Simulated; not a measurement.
An input for the program (GeSe (Pnma)):

```yaml
crystal:
  lattice:
    - [10.79, 0.0, 0.0]
    - [0.0, 3.82, 0.0]
    - [0.0, 0.0, 4.38]
  atoms:
    - { symbol: Ge, position: [0.121, 0.75, 0.894] }
    - { symbol: Ge, position: [0.621, 0.75, 0.606] }
    - { symbol: Ge, position: [0.379, 0.25, 0.394] }
    - { symbol: Ge, position: [0.879, 0.25, 0.106] }
    - { symbol: Se, position: [0.852, 0.75, 0.497] }
    - { symbol: Se, position: [0.352, 0.75, 0.003] }
    - { symbol: Se, position: [0.648, 0.25, 0.997] }
    - { symbol: Se, position: [0.148, 0.25, 0.503] }
kpoints:
  mp_grid: { grid: [2, 6, 6] }
hamiltonian:
  xc: pbe
scf:
  occupations: { method: fixed }
  n_extra_bands: 123
output:
  optics: { e_range: [0, 25], de: 0.1, sigma: 0.2 }
```

The database entry behind the starting cell differs from later determinations by our own check (about 0.3 % short), so it need not match the best structure at ambient conditions.

```sh
dft run input.yaml --threads 3 --pin off --max-ram 92160MiB --backend cuda --events-out ev --progress --plain --runs-dir out --devices 1 --max-vram 13GiB  # rebuilt from the run's record
```

Question: How long will it take on 1 × NVIDIA H100 80GB HBM3 (shared by 6 runs) with 3 threads of AMD EPYC 7R13 (Zen 3), shared host, and how much memory?

It took 1.9 min; on shared hardware allow 56 s to 3.7 min. Peak host memory was 3.4 GiB.

[Paths, hosts, dates, memory and timing lines, banners, echoed tables and standing remarks are left out of the program output.]

[Logs are printed without paths, hosts, clocks, repeated set-up lines and the standing remarks that a program may print on its own settings, such as how far it seeks lower states.]

[Runs of the session that timed out or met a known fault of the program may be left out.]

[Cells called generated may have been cut or substituted from an entry of the Crystallography Open Database or the Materials Project.]

[Hosts, paths, dates, database ids (printed as entryN), source tags and the programs' standing remarks are cut or masked in the printed files.]
